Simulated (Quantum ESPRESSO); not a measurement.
# Band extrema and thermoelectric coefficients of CuCl, part 4 of 5

How do electrons and holes move in CuCl? Find the band edges, their curvature and the transport coefficients against doping.

Quantum ESPRESSO 7.5; DFT LDA, scalar-relativistic, plane waves, GBRV ultrasoft pseudopotentials.

So far, gap on the ground-state mesh (eV): step 2 (a first look on a coarse mesh) 0.391; step 3 (relaxing the structure) 0.627; step 4 (ground state) 0.627. The relaxed cell has a = 5.202 Å (conventional setting).

## 6. Bands along a path

Eigenvalues along a path through the zone show the dispersion between the points of the mesh.

A path through the symmetry points, for the eye.

The input, bands.in:

```
&control
  verbosity = 'high'
   calculation = 'bands'
   prefix = 'x'
   outdir = './tmp'
   pseudo_dir = './pseudo'
/
&system
  nbnd = 21
   ibrav = 0
   nat = 2
   ntyp = 2
   ecutwfc = 45.0
   ecutrho = 270.0
   occupations = 'fixed'
/
&electrons
  diago_full_acc = .true.
  diago_thr_init = 1.0d-9
   conv_thr = 1.0d-12
   mixing_beta = 0.7
   electron_maxstep = 100
/
ATOMIC_SPECIES
 Cu     63.5460  Cu.upf
 Cl     35.4500  Cl.upf
CELL_PARAMETERS angstrom
     1.839245130    1.061888671    3.003474721
    -1.839245130    1.061888671    3.003474721
     0.000000000   -2.123777343    3.003474721
ATOMIC_POSITIONS crystal
 Cu     0.991504324   0.991504324   0.991504324
 Cl     0.241504324   0.241504324   0.241504324
K_POINTS crystal
 50
   0.000000000  0.000000000  0.000000000 1
   0.062500000  0.062500000  0.000000000 1
   0.125000000  0.125000000  0.000000000 1
   0.187500000  0.187500000  0.000000000 1
   0.250000000  0.250000000  0.000000000 1
   0.312500000  0.312500000  0.000000000 1
   0.375000000  0.375000000  0.000000000 1
   0.437500000  0.437500000  0.000000000 1
      [... 42 more points cut here ...]
```

Command:

```console
$ OMP_NUM_THREADS=1 mpirun -n 4 pw.x -nk 4 -in bands.in > bands.out
```

The program printed:

```text
[banner, memory and clock lines left out]
Program PWSCF v.7.5

     Atomic positions and unit cell read from directory:
     ./tmp/x.save/

     Message from routine setup:
     using ibrav=0 with symmetry is DISCOURAGED, use correct ibrav instead

     G-vector sticks info

     bravais-lattice index     =            0
     lattice parameter (alat)  =       6.9513  a.u.
     unit-cell volume          =     237.5147 (a.u.)^3
     number of atoms/cell      =            2
     number of atomic types    =            2
     number of electrons       =        26.00
     number of Kohn-Sham states=           21
     kinetic-energy cutoff     =      45.0000  Ry
     charge density cutoff     =     270.0000  Ry
     Exchange-correlation=  SLA  PZ   NOGX NOGC
                           (   1   1   0   0   0   0   0)

     celldm(1)=   6.951339  celldm(2)=   0.000000  celldm(3)=   0.000000
     celldm(4)=   0.000000  celldm(5)=   0.000000  celldm(6)=   0.000000

     crystal axes: (cart. coord. in units of alat)
               a(1) = (   0.500000   0.288675   0.816497 )
               a(2) = (  -0.500000   0.288675   0.816497 )
               a(3) = (   0.000000  -0.577350   0.816497 )

     reciprocal axes: (cart. coord. in units 2 pi/alat)
               b(1) = (  1.000000  0.577350  0.408248 )
               b(2) = ( -1.000000  0.577350  0.408248 )
               b(3) = (  0.000000 -1.154701  0.408248 )

     PseudoPot. # 1 for Cu read from file:
     ./pseudo/Cu.upf
     Pseudo is Ultrasoft + core correction, Zval = 19.0
     Using radial grid of  867 points,  6 beta functions with:
                l(1) =   0
                l(2) =   0
                l(3) =   1
                l(4) =   1
                l(5) =   2
                l(6) =   2
     Q(r) pseudized with  8 coefficients,  rinner =    1.150   1.150   1.150
                                                       1.150   1.150

     PseudoPot. # 2 for Cl read from file:
     ./pseudo/Cl.upf
     Pseudo is Ultrasoft + core correction, Zval =  7.0
     Using radial grid of  909 points,  6 beta functions with:
                l(1) =   0
                l(2) =   0
                l(3) =   1
                l(4) =   1
                l(5) =   2
                l(6) =   2
     Q(r) pseudized with  8 coefficients,  rinner =    1.300   1.300   1.300
                                                       1.300   1.300

     atomic species   valence    mass     pseudopotential
     Cu               19.00    63.54600     Cu( 1.00)
     Cl                7.00    35.45000     Cl( 1.00)

      6 Sym. Ops. (no inversion) found

   Cartesian axes

     site n.     atom                  positions (alat units)
         1        Cu     tau(   1) = (   0.0000000  -0.0000000   2.4286797  )
         2        Cl     tau(   2) = (  -0.0000000  -0.0000000   0.5915624  )

   Crystallographic axes

     site n.     atom                  positions (cryst. coord.)
         1        Cu     tau(   1) = (  0.9915043  0.9915043  0.9915043  )
         2        Cl     tau(   2) = (  0.2415043  0.2415043  0.2415043  )

     number of k points=    50
                       cart. coord. in units 2pi/alat
        k(    1) = (   0.0000000   0.0000000   0.0000000), wk =   0.0400000
        k(    2) = (   0.0000000   0.0721688   0.0510310), wk =   0.0400000
        k(    3) = (   0.0000000   0.1443376   0.1020621), wk =   0.0400000
        k(    4) = (  -0.0000000   0.2165064   0.1530931), wk =   0.0400000
        k(    5) = (   0.0000000   0.2886751   0.2041241), wk =   0.0400000
        k(    6) = (   0.0000000   0.3608439   0.2551552), wk =   0.0400000
        [...]

                       cryst. coord.
        k(    1) = (   0.0000000   0.0000000   0.0000000), wk =   0.0400000
        k(    2) = (   0.0625000   0.0625000  -0.0000000), wk =   0.0400000
        k(    3) = (   0.1250000   0.1250000  -0.0000000), wk =   0.0400000
        k(    4) = (   0.1875000   0.1875000  -0.0000000), wk =   0.0400000
        k(    5) = (   0.2500000   0.2500000  -0.0000000), wk =   0.0400000
        k(    6) = (   0.3125000   0.3125000  -0.0000000), wk =   0.0400000
        [...]

     Dense  grid:    17933 G-vectors     FFT dimensions: (  40,  40,  40)

     Smooth grid:     9721 G-vectors     FFT dimensions: (  30,  30,  30)

     Dynamical RAM for                 wfc:       0.39 MB

     Dynamical RAM for     wfc (w. buffer):       0.39 MB

     Dynamical RAM for           str. fact:       0.55 MB

     Dynamical RAM for           local pot:       0.00 MB

     Dynamical RAM for          nlocal pot:       0.67 MB

     Dynamical RAM for                qrad:       2.64 MB

     Dynamical RAM for          rho,v,vnew:       2.29 MB

     Dynamical RAM for           G-vectors:       1.10 MB

     Dynamical RAM for          h,s,v(r/c):       0.08 MB

     Dynamical RAM for          <psi|beta>:       0.01 MB

     Dynamical RAM for                 psi:       0.78 MB

     Dynamical RAM for                hpsi:       0.78 MB

     Dynamical RAM for                spsi:       0.78 MB

     Dynamical RAM for      wfcinit/wfcrot:       0.79 MB

     Dynamical RAM for           addusdens:      13.00 MB

     The potential is recalculated from file :
     ./tmp/x.save/charge-density

     negative rho (up, down):  1.341E-02 0.000E+00
     Starting wfcs are   17 randomized atomic wfcs +    4 random wfcs

     Band Structure Calculation
     Davidson diagonalization with overlap

     Computing kpt #:     1  of    13 on this pool

     Computing kpt #:     2  of    13 on this pool

     Computing kpt #:     3  of    13 on this pool

     Computing kpt #:     4  of    13 on this pool

     Computing kpt #:     5  of    13 on this pool

     Computing kpt #:     6  of    13 on this pool

     Computing kpt #:     7  of    13 on this pool

     Computing kpt #:     8  of    13 on this pool

     Computing kpt #:     9  of    13 on this pool

     Computing kpt #:    10  of    13 on this pool

     Computing kpt #:    11  of    13 on this pool

     Computing kpt #:    12  of    13 on this pool

     Computing kpt #:    13  of    13 on this pool

     ethr =  1.00E-09,  avg # of iterations = 36.1

     End of band structure calculation

          k = 0.0000 0.0000 0.0000 (  1243 PWs)   bands (ev):

  -102.2126 -60.1003 -60.1003 -60.1003  -9.0820   2.9998   2.9998   2.9998
     6.4385   6.4385   8.4354   8.4354   8.4354   9.0620  14.9638  14.9638
    14.9638  20.0983  20.0983  21.6416  23.3692

          k = 0.0000 0.0722 0.0510 (  1239 PWs)   bands (ev):

  -102.2126 -60.1003 -60.1003 -60.1003  -9.0532   2.8976   2.9968   2.9968
     6.4192   6.4475   8.2647   8.3643   8.3643   9.3980  14.7653  15.0889
    15.0889  19.5770  20.1281  21.9641  23.5368

          k = 0.0000 0.1443 0.1021 (  1219 PWs)   bands (ev):

  -102.2125 -60.1004 -60.1003 -60.1003  -8.9698   2.6291   2.9886   2.9886
     6.3657   6.4732   8.0372   8.1709   8.1709  10.0591  14.2870  15.4489
    15.4489  18.5116  20.2159  22.8819  23.8969

          k =-0.0000 0.2165 0.1531 (  1227 PWs)   bands (ev):

  -102.2125 -60.1006 -60.1004 -60.1004  -8.8421   2.2758   2.9777   2.9777
     6.2905   6.5118   7.8264   7.9016   7.9016  10.8089  13.7396  16.0090
    16.0090  17.5005  20.3566  24.0207  24.5449

     [... levels at further points cut ...]
          k = 0.0000 0.5774 0.4082 (  1234 PWs)   bands (ev):

  -102.2125 -60.1013 -60.1007 -60.1007  -8.2500   1.1473   2.9509   2.9509
     6.2417   6.5893   6.6784   6.9318   6.9318  11.6489  12.9432  17.7084
    20.0603  20.0603  21.1337  22.2902  22.2902

     XML data file, pseudopotentials, collected wavefunctions
```

It took 4.5 s on 4 MPI ranks of Arm Neoverse V2, shared host; peak memory 0.11 GiB.

The electronic bands at the labelled points (eV, zero at the Fermi or highest occupied level of the dense run; v1 is the highest filled band, c1 the lowest empty one):

```
    point     v4     v3     v2     v1    c1    c2
        Γ  -2.00   0.00   0.00   0.00  0.63  6.53
  halfway  -1.88  -0.84  -0.83  -0.83  3.01  4.87
        X  -1.85  -1.76  -1.50  -1.50  3.21  4.51
  halfway  -1.90  -1.81  -1.42  -1.41  3.53  4.78
        U  -1.91  -1.80  -1.39  -1.20  4.08  5.42
jump to K  -1.91  -1.80  -1.39  -1.20  4.08  5.42
  halfway  -1.93  -1.23  -1.00  -0.35  3.31  5.95
        Γ  -2.00   0.00   0.00   0.00  0.63  6.53
  halfway  -2.01  -1.13  -0.35  -0.35  2.39  6.05
        L  -1.91  -1.83  -0.76  -0.76  2.93  7.03
  halfway  -1.97  -1.77  -1.22  -0.94  4.40  5.52
        W  -2.11  -1.77  -1.51  -1.09  5.00  5.71
  halfway  -2.02  -1.77  -1.51  -1.24  3.90  4.99
        X  -1.85  -1.76  -1.50  -1.50  3.21  4.51
```

The electronic bands as a text plot (rows in eV, shown from -2.3 to 4.5 only):

```
    4.4 |            +     +                          +
    4.1 |                 +   ++
    3.8 |               ++                           +       +
    3.5 |              +                            +         ++
    3.2 |       +++++++         +                               +
    2.9 |     ++                               +++++
    2.7 |                                    ++
    2.4 |    +                   ++         +
    2.1 |
    1.8 |                                  +
    1.5 |  ++                      ++
    1.2 |                                ++
    1.0 | +                          +  +
    0.7 |+                            ++
    0.4 |
    0.1 |*                           ****
   -0.2 | ***                    *****  ****
   -0.5 |  ***                ***  **    ** ***
   -0.7 |    ***            **   **        *   *******
   -1.0 |       **         *    *           *       *********
   -1.3 |         *    **********            **       ***    ***
   -1.6 |          ****    *****               *         ********
   -1.9 |*******************  ***********************************
   -2.2 |  **************************                ************
         Γ           X  U|K            Γ         L        W     X
```

The path shows a direct gap of 0.63 eV (valence top at Γ, conduction bottom at Γ).

(Part 4 of 5 ends here.)

[Launcher and loader lines and one remark on files are left out of these logs.]

[Logs are printed without paths, hosts, clocks, repeated set-up lines and the standing remarks that a program may print on its own settings, such as how far it seeks lower states.]

[Hosts, paths, dates, database ids (printed as entryN), source tags and the programs' standing remarks are cut or masked in the printed files.]
